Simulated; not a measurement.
# GaSe (P6_3/mmc): the gap up the ladder of methods, part 2 of 2

What gap does each level of theory give for GaSe (P6_3/mmc), and in what time?

Density functionals, hybrids and G0W0, plane waves, PAW. Known limits of the many-body steps: finite bands, screening cutoff and k mesh; no spin-orbit coupling in G0W0; d shells not analysed.

So far. Step 6 (HSE06 on the 6×6×2 mesh): Over mesh and listed points the gap is 1.829 eV, from k = Γ to k = (0.500, 0.000, 0.000). The least direct gap found is 1.882 eV, at k = Γ. HSE06 against PBE: 1.829 − 0.992 = +0.837 eV. The runs also differ in mesh (12×12×2 and 6×6×2), and the conduction bottom lies at another k point, so how much of this comes from the functional alone is not known. Step 7 (PBE0 on the 6×6×2 mesh): Over mesh and listed points the gap is 2.477 eV, from k = Γ to k = (0.500, 0.000, 0.000).

The database entry behind the starting cell differs from later determinations by our own check (a about 0.4 % short), so it need not match the best structure at ambient conditions.

In doubt: masses and optical values from hybrid runs of this build are listed as unsure (step 10), which bears on the screening that GW takes from such a start.

**8. DDH-PBE0 on the 6×6×2 mesh**

The input asks for a share of exact exchange of one over the crystal's ε∞, which the program works out first.

This step: DFT, dielectric-dependent PBE0 (fraction 1/eps_inf of PBE), plane waves, PAW.

Contents of input.yaml:

```yaml
crystal:
  lattice:
    - [3.742, 0.0, 0.0]
    - [-1.871, 3.240667061, 0.0]
    - [0.0, 0.0, 15.919]
  atoms:
    - { symbol: Ga, position: [0.3333333333, 0.6666666667, 0.1733547625] }
    - { symbol: Ga, position: [0.6666666667, 0.3333333333, 0.6733547625] }
    - { symbol: Ga, position: [0.3333333333, 0.6666666667, 0.3266452375] }
    - { symbol: Ga, position: [0.6666666667, 0.3333333333, 0.8266452375] }
    - { symbol: Se, position: [0.3333333333, 0.6666666667, 0.5987468673] }
    - { symbol: Se, position: [0.6666666667, 0.3333333333, 0.0987468673] }
    - { symbol: Se, position: [0.3333333333, 0.6666666667, 0.9012531327] }
    - { symbol: Se, position: [0.6666666667, 0.3333333333, 0.4012531327] }
  host: atoms
kpoints:
  mp_grid: { grid: [6, 6, 2] }
  band_path:
    path:
      - [0.0, 0.0, 0.0]
      - [0.5, 0.0, 0.0]
      - [0.33333333, 0.33333333, 0.0]
      - [0.0, 0.0, 0.5]
      - [0.5, 0.0, 0.5]
      - [0.33333333, 0.33333333, 0.5]
    npoints: 1
hamiltonian:
  xc:
    exchange: pbe
    correlation: pbe
    exx: { coeff: inverse_dielectric }
scf:
  occupations: { method: fixed }
  n_extra_bands: 6
output:
  eigenvalues: true
```

Launch:

```sh
dft run input.yaml --threads 3 --pin off --max-ram 64512MiB --backend cuda --events-out ev --progress --plain --runs-dir out --devices 1 --max-vram 24GiB  # rebuilt from the run's record
```

Numbers of over 12 decimals in the logs are rounded to 6 here.

Log:

```text
[...]
the fraction of exact exchange is that of a crystal of Ga4Se4
GPUs: using 1 of 1 available (devices: 1).
[...]
a weight of exact exchange comes from the crystal, and the text's number only plans the run
Solving k-mesh 6×6×4 for the fraction of exact exchange
[...]
Fermi energy:    7.177020 eV
[...]
--- Band table (eV; the first three rows and the last of 14) ---
  k-point 0: bands = [... 54 lower, 5.8463, 5.9806, 5.9806, 7.1770, 8.9072, 9.9618, 10.1956, 10.3073, ... 2 higher]
  k-point 1: bands = [... 54 lower, 5.9367, 5.9367, 6.2614, 6.2614, 9.5596, 9.5596, 10.2423, 10.2423, ... 2 higher]
  k-point 2: bands = [... 54 lower, 5.4200, 5.6065, 5.8557, 6.8519, 10.2334, 10.3929, 10.6036, 10.7508, ... 2 higher]
  k-point 13: bands = [... 54 lower, 4.2882, 4.2882, 5.0931, 5.0931, 9.4510, 9.4510, 10.4100, 10.4100, ... 2 higher]
[key lines of the parts left out:]
Free energy (F): -37016.978600 eV
```

It took 90 s on 1 × NVIDIA H100 80GB HBM3 (shared by 3 runs) with 3 threads of AMD EPYC 7R13 (Zen 3), shared host; peak memory 4.3 GiB.

Numbers from this step:

* gap: 1.730 eV
* valence top at: Γ
* conduction bottom at: Γ
* least direct gap: 1.730 eV
* exact-exchange fraction: 0.1270

Over mesh and listed points the gap is 1.730 eV, direct, at k = Γ. DDH-PBE0 against PBE0: 1.730 − 2.477 = −0.747 eV. Mesh, set of files and cutoff are the same, but the conduction bottom lies at another k point, so this need not be the shift of one pair of states.

**9. G0W0@PBE, 6×6×2 mesh, 1058 empty bands, screening to 180 eV**

G0W0 replaces the xc potential by a self-energy built once from the orbitals of the start. Levels are corrected in the window of bands that the input names, at points of the mesh.

This step: G0W0 on PBE, plane waves, PAW.

Edit input.yaml of step 8 so:

```diff
@@ -14,23 +14,13 @@
     - { symbol: Se, position: [0.6666666667, 0.3333333333, 0.4012531327] }
-  host: atoms
 kpoints:
   mp_grid: { grid: [6, 6, 2] }
-  band_path:
-    path:
-      - [0.0, 0.0, 0.0]
-      - [0.5, 0.0, 0.0]
-      - [0.33333333, 0.33333333, 0.0]
-      - [0.0, 0.0, 0.5]
-      - [0.5, 0.0, 0.5]
-      - [0.33333333, 0.33333333, 0.5]
-    npoints: 1
 hamiltonian:
-  xc:
-    exchange: pbe
-    correlation: pbe
-    exx: { coeff: inverse_dielectric }
+  xc: pbe
 scf:
   occupations: { method: fixed }
-  n_extra_bands: 6
-output:
-  eigenvalues: true
+gw:
+  n_empty_bands: 1058
+  ecut_chi: 180.0
+  qp_bands: [v2, c2]
+  qp_kpoints: band_edges
+  screening: { model: contour_deformation }
```

Log:

```text
GPUs: using 1 of 1 available (devices: 1).
[...]
GPU FFT provider: cuFFT
GPU libraries: cuBLAS 13.8.2, cuFFT 12.4.0, cuSOLVER 12.3.4
Crystal: 8 atoms, lattice volume = 193.043 Å³
Basis set: ecut = 420 eV, 3797 PW (Γ)
Bands: 70, of which v1, the nominal top of the filled ones, is band 58 counted from 1 (57 counted from 0)
Symmetry: 24 space group operations
[...]
k-points: 14 of 72
[...]
2    60     10.0539    -7.8075    -4.0771   -11.9964  0.7844    10.1659    10.1657  root
[...]
13    57      5.5858   -16.7940     1.7008   -14.2543  0.7519     4.7277     4.7469  root
    13    58      5.5858   -16.7940     1.7008   -14.2543  0.7519     4.7277     4.7469  root
    13    59      9.2068    -7.0121    -3.5914   -10.5451  0.7881     9.1483     9.1483  root
    13    60      9.2068    -7.0121    -3.5914   -10.5451  0.7881     9.1483     9.1483  root
[key lines of the parts left out:]
SCF converged after 7 iterations
Free energy (F): -37012.950972 eV
Fermi energy:    7.559399 eV
```

Run time: 1.8 min. Hardware: 1 × NVIDIA H100 80GB HBM3 (shared by 3 runs) with 3 threads; peak memory 4.7 GiB; 3.3 min of CPU time.

Numbers from this step:

```
bands summed                                    : 1116
RPA ε∞ on this mesh (eigenvalues)               : 7.751, 8.457, 8.457
plane waves in the screening matrix             : 1025
G0W0 gap over the corrected points              : 1.921 eV
k of the valence top                            : 0, 0, 0
k of the conduction bottom                      : 0, -0.5, 0
starting gap on the mesh                        : 0.9918 eV
Z at the valence top                            : 0.7692
Z at the conduction bottom                      : 0.7889
least direct G0W0 gap over the corrected points : 1.947 eV
```

Over 11 of 14 irreducible mesh points the G0W0 gap is 1.921 eV, from k = Γ to k = (0.000, -0.500, 0.000). The PBE gap of this run on the mesh is 0.992 eV. Other states bound it: the two that bound the G0W0 gap lie 1.033 eV apart in PBE, so state for state the correction is 1.921 − 1.033 = +0.888 eV, while gap against gap it is 1.921 − 0.992 = +0.929 eV. The program's warnings for this run: eigensolver not converged.

**10. G0W0@HSE06, 6×6×2 mesh, 1058 empty bands, screening to 180 eV**

This step: G0W0 on HSE06, plane waves, PAW.

Edit input.yaml of step 9 so:

```diff
@@ -17,3 +17,3 @@
 hamiltonian:
-  xc: pbe
+  xc: hse06
 scf:
```

Log:

```text
GPUs: using 1 of 1 available (devices: 1).
[...]
GPU FFT provider: cuFFT
GPU libraries: cuBLAS 13.8.2, cuFFT 12.4.0, cuSOLVER 12.3.4
Crystal: 8 atoms, lattice volume = 193.043 Å³
Basis set: ecut = 420 eV, 3797 PW (Γ)
Bands: 70, of which v1, the nominal top of the filled ones, is band 58 counted from 1 (57 counted from 0)
Symmetry: 24 space group operations
[...]
k-points: 14 of 72
[...]
1    59      9.6179   -10.6700    -3.7926   -14.4836  0.8087     9.6389     9.6389  root
     1    60      9.6179   -10.6700    -3.7926   -14.4836  0.8087     9.6389     9.6389  root
[...]
13    57      4.9670   -16.6991     1.4999   -14.7282  0.7826     4.4931     4.4960  root
    13    58      4.9670   -16.6991     1.4999   -14.7282  0.7826     4.4931     4.4960  root
    13    59      9.3634    -6.6408    -3.4933   -10.0401  0.8134     9.2695     9.2694  root
    13    60      9.3634    -6.6408    -3.4933   -10.0401  0.8134     9.2695     9.2694  root
[key lines of the parts left out:]
Free energy (F): -37021.196379 eV
Fermi energy:    7.118672 eV
```

It took 3.8 min on 1 × NVIDIA H100 80GB HBM3 (shared by 3 runs) with 3 threads; peak memory 5.3 GiB.

This step gave:

- bands summed: 1116
- RPA ε∞ on this mesh (eigenvalues): 5.300, 6.516, 6.516
- plane waves in the screening matrix: 1025
- G0W0 gap over the corrected points: 2.288 eV
- k of the valence top: 0, 0, 0
- k of the conduction bottom: 0, -0.5, 0
- starting gap on the mesh: 1.829 eV
- Z at the valence top: 0.7970
- Z at the conduction bottom: 0.8153
- least direct G0W0 gap over the corrected points: 2.385 eV

Over 11 of 14 irreducible mesh points the G0W0 gap is 2.288 eV, from k = Γ to k = (0.000, -0.500, 0.000). The HSE06 gap of this run on the mesh is 1.829 eV. Other states bound it: the two that bound the G0W0 gap lie 1.874 eV apart in HSE06, so state for state the correction is 2.288 − 1.874 = +0.414 eV, while gap against gap it is 2.288 − 1.829 = +0.459 eV. G0W0@HSE06 against G0W0@PBE with 1116 bands: 2.288 − 1.921 = +0.367 eV, with the same mesh, files and cutoffs, and both edges at the same k points.

**11. G0W0@LDA, 6×6×2 mesh, 1058 empty bands, screening to 180 eV**

This step: G0W0 on LDA, plane waves, PAW.

Edit input.yaml of step 10 so:

```diff
@@ -17,3 +17,3 @@
 hamiltonian:
-  xc: hse06
+  xc: lda
 scf:
```

Log:

```text
GPUs: using 1 of 1 available (devices: 1).
[...]
GPU FFT provider: cuFFT
GPU libraries: cuBLAS 13.8.2, cuFFT 12.4.0, cuSOLVER 12.3.4
Crystal: 8 atoms, lattice volume = 193.043 Å³
Basis set: ecut = 420 eV, 3797 PW (Γ)
Bands: 70, of which v1, the nominal top of the filled ones, is band 58 counted from 1 (57 counted from 0)
Symmetry: 24 space group operations
[...]
k-points: 14 of 72
[...]
12    60      9.1949    -7.5733    -3.8023   -11.6112  0.7752     9.4320     9.4305  root
    13    57      5.2772   -16.8066     1.6251   -14.5952  0.7456     4.6720     4.6909  root ?
    13    58      5.2772   -16.8066     1.6251   -14.5952  0.7456     4.6720     4.6909  root ?
    13    59      8.8005    -7.0064    -3.6827   -10.9136  0.7822     9.0263     9.0250  root
    13    60      8.8005    -7.0064    -3.6827   -10.9136  0.7822     9.0263     9.0250  root
[key lines of the parts left out:]
SCF converged after 8 iterations
Free energy (F): -36365.250633 eV
Fermi energy:    7.255557 eV
```

It took 72 s on 1 × NVIDIA H100 80GB HBM3 (shared by 3 runs) with 3 threads; peak memory 5 GiB; 2.2 min of CPU time.

Numbers from this step:

| Quantity | Value |
| --- | --- |
| bands summed | 1116 |
| RPA ε∞ on this mesh (eigenvalues) | 9.101, 9.101, 10.41 |
| plane waves in the screening matrix | 1025 |
| G0W0 gap over the corrected points | 1.808 eV |
| k of the valence top | 0, 0, 0 |
| k of the conduction bottom | 0, -0.5, 0 |
| starting gap on the mesh | 0.7556 eV |
| Z at the valence top | 0.7633 |
| Z at the conduction bottom | 0.7831 |
| least direct G0W0 gap over the corrected points | 1.810 eV |

Over 11 of 14 irreducible mesh points the G0W0 gap is 1.808 eV, from k = Γ to k = (0.000, -0.500, 0.000). The LDA gap of this run on the mesh is 0.756 eV. Other states bound it: the two that bound the G0W0 gap lie 0.854 eV apart in LDA, so state for state the correction is 1.808 − 0.854 = +0.954 eV, while gap against gap it is 1.808 − 0.756 = +1.052 eV. G0W0@LDA against G0W0@HSE06 with 1116 bands: 1.808 − 2.288 = −0.480 eV, with the same mesh, files and cutoffs, and both edges at the same k points. The program marks 6 of the 44 corrected levels as in doubt (Σc rises), neither edge state among them.

**12. The ladder**

Each gap is the least one over the points named; times are wall times on shared hosts, not benchmarks. A G0W0 time includes the run's own self-consistent start. Runs with listed points see these and the mesh alone, so an edge that moves elsewhere is missed. Rows marked * are further runs, not shown as steps, whose inputs differ from the G0W0 step on the same start in the columns given; solver thresholds can differ too. Symmetry makes (0.500, 0.000, 0.000) and (0.000, -0.500, 0.000) one point.

```
     level     mesh       files, cutoff  bands summed, screening                            points  gap (eV)  valence top       conduction bottom  least direct gap (eV)     time
       LDA  12×12×2  soft_2 PAW, 420 eV                        -            mesh and listed points     0.756            Γ                       Γ                  0.756    4.2 s
    PBEsol  12×12×2  soft_2 PAW, 420 eV                        -            mesh and listed points     0.890            Γ                       Γ                  0.890    2.3 s
       PBE  12×12×2  soft_2 PAW, 420 eV                        -                     mesh and path     0.992            Γ                       Γ                  0.992    6.5 s
   PBE+SOC  12×12×2  soft_2 PAW, 420 eV                        -            mesh and listed points     0.968            Γ                       Γ                  0.968    7.5 s
     HSE06    6×6×2  soft_2 PAW, 420 eV                        -            mesh and listed points     1.829            Γ   (0.500, 0.000, 0.000)                  1.882     37 s
      PBE0    6×6×2  soft_2 PAW, 420 eV                        -            mesh and listed points     2.477            Γ   (0.500, 0.000, 0.000)                  2.499     33 s
  DDH-PBE0    6×6×2  soft_2 PAW, 420 eV                        -            mesh and listed points     1.730            Γ                       Γ                  1.730     90 s
 G0W0@PBE*    6×6×2  soft_2 PAW, 420 eV               231, 54 eV  12 of 14 irreducible mesh points     1.729            Γ  (0.000, -0.500, 0.000)                  1.956     16 s
 G0W0@PBE*    6×6×2  soft_2 PAW, 420 eV              549, 108 eV  11 of 14 irreducible mesh points     1.900            Γ  (0.000, -0.500, 0.000)                  1.977     38 s
  G0W0@PBE    6×6×2  soft_2 PAW, 420 eV             1116, 180 eV  11 of 14 irreducible mesh points     1.921            Γ  (0.000, -0.500, 0.000)                  1.947  1.8 min
G0W0@HSE06    6×6×2  soft_2 PAW, 420 eV             1116, 180 eV  11 of 14 irreducible mesh points     2.288            Γ  (0.000, -0.500, 0.000)                  2.385  3.8 min
  G0W0@LDA    6×6×2  soft_2 PAW, 420 eV             1116, 180 eV  11 of 14 irreducible mesh points     1.808            Γ  (0.000, -0.500, 0.000)                  1.810     72 s
```

**13. Outcome**

```
LDA, over mesh and listed points                                    : 0.756 eV
PBEsol, over mesh and listed points                                 : 0.890 eV
PBE, over mesh and path                                             : 0.992 eV
PBE+SOC, over mesh and listed points                                : 0.968 eV
HSE06, over mesh and listed points                                  : 1.829 eV
PBE0, over mesh and listed points                                   : 2.477 eV
DDH-PBE0, over mesh and listed points                               : 1.730 eV
G0W0@PBE (1116 bands, 6×6×2), over 11 of 14 irreducible mesh points : 1.921 eV
G0W0@HSE06, over 11 of 14 irreducible mesh points                   : 2.288 eV
G0W0@LDA, over 11 of 14 irreducible mesh points                     : 1.808 eV
known limits                                                        : finite bands, screening cutoff and k mesh; no spin-orbit coupling in G0W0; d shells not analysed
```

In words: The rows run from 0.756 eV (LDA) to 2.477 eV (PBE0). They differ in mesh, bands and screening cutoff of G0W0 and the points over which the gap was sought as well as in level, so only pairs that share these are like for like. PBEsol against LDA: 0.890 − 0.756 = +0.134 eV, with the same mesh, files and cutoff, and both edges at the same k points. PBE against PBEsol: 0.992 − 0.890 = +0.102 eV, with the same mesh, files and cutoff, and both edges at the same k points. PBE+SOC against PBE: 0.968 − 0.992 = −0.024 eV, with the same mesh, set of files (read in its fully relativistic form for the spin-orbit run) and cutoff, and both edges at the same k points. The spin-orbit run sees mesh and listed points alone, so its gap is an upper bound: the coupling can move an edge off these points, and the change over the zone, its sign included where it is small, is not known. PBE0 against HSE06: 2.477 − 1.829 = +0.648 eV, with the same mesh, files and cutoff, and both edges at the same k points. G0W0@HSE06 against G0W0@PBE with 1116 bands: 2.288 − 1.921 = +0.367 eV, with the same mesh, files and cutoffs, and both edges at the same k points. G0W0@LDA against G0W0@HSE06 with 1116 bands: 1.808 − 2.288 = −0.480 eV, with the same mesh, files and cutoffs, and both edges at the same k points. The dielectric-dependent hybrid took 0.127 of exact exchange, against 0.25 in PBE0. G0W0@PBE (1116 bands, 6×6×2) moves the gap of its own start on the mesh by 1.921 − 0.992 = +0.929 eV, with other states at the edges (they lie 1.033 eV apart at the start). Both edges that PBE shows over mesh and path lie at k points where levels were corrected. G0W0 has the conduction bottom at another k point than that. Levels at other points were not corrected, so a lower G0W0 gap elsewhere in the zone is not ruled out. G0W0@HSE06 moves the gap of its own start on the mesh by 2.288 − 1.829 = +0.459 eV, with other states at the edges (they lie 1.874 eV apart at the start). Both edges that HSE06 shows over mesh and listed points lie at k points where levels were corrected. Levels at other points were not corrected, so a lower G0W0 gap elsewhere in the zone is not ruled out. G0W0@LDA moves the gap of its own start on the mesh by 1.808 − 0.756 = +1.052 eV, with other states at the edges (they lie 0.854 eV apart at the start). Both edges that LDA shows over mesh and listed points lie at k points where levels were corrected. G0W0 has the conduction bottom at another k point than that. Levels at other points were not corrected, so a lower G0W0 gap elsewhere in the zone is not ruled out. What spin-orbit coupling does to the G0W0 levels was not computed, so no sum with the G0W0 gap is formed. For G0W0@PBE: from 231 bands and 54 eV to 1116 bands and 180 eV the gap moves by 1.921 − 1.729 = +0.192 eV (rung by rung 1.729, 1.900, 1.921 eV); bands and screening cutoff rise together, so their parts are not told apart. The states that bound the gap change along the series, so no limit is drawn and it is not known. The other G0W0 rows are shown at one basis each (1116 bands), so their distance from the limit is not known here. For G0W0@PBE (1116 bands, 6×6×2): the program's warnings for this run: eigensolver not converged. For G0W0@LDA: the program marks 6 of the 44 corrected levels as in doubt (Σc rises), neither edge state among them. The G0W0 runs are scalar-relativistic. One-shot GW is known to converge slowly in bands for compounds with shallow d shells. The cell holds Ga; the filling of the d shell and its place against the gap were not analysed here. No pair of G0W0 runs that differ in the mesh alone is shown (6×6×2 is a supercell whose nearest images lie 22 Å apart), so the error from the mesh is not known here. G0W0@PBE runs of this series with other atomic data on the same mesh, not shown as steps, give 1.935 eV (hard PAW, 1020 eV, 1643 bands, screening to 234 eV); where bands and cutoffs differ too, the part of the files is not isolated.

[Paths, hosts, dates, memory and timing lines, banners, echoed tables and standing remarks are left out of the program output.]

[Logs are printed without paths, hosts, clocks, repeated set-up lines and the standing remarks that a program may print on its own settings, such as how far it seeks lower states.]

[Runs of the session that timed out or met a known fault of the program may be left out.]

[Cells called generated may have been cut or substituted from an entry of the Crystallography Open Database or the Materials Project.]

[Hosts, paths, dates, database ids (printed as entryN), source tags and the programs' standing remarks are cut or masked in the printed files.]

[Where an RPA ε∞ is given, it is that of the G0W0 mesh and is not shown converged in it. Names of k-points follow the symmetry that the program found, which can be lower than the space group named. Band edges on a path are those of the sampled points; other points can move an edge, and change direct to indirect where valleys lie close.]

[Hybrid gaps are those of their k-mesh and are not shown converged in it.]
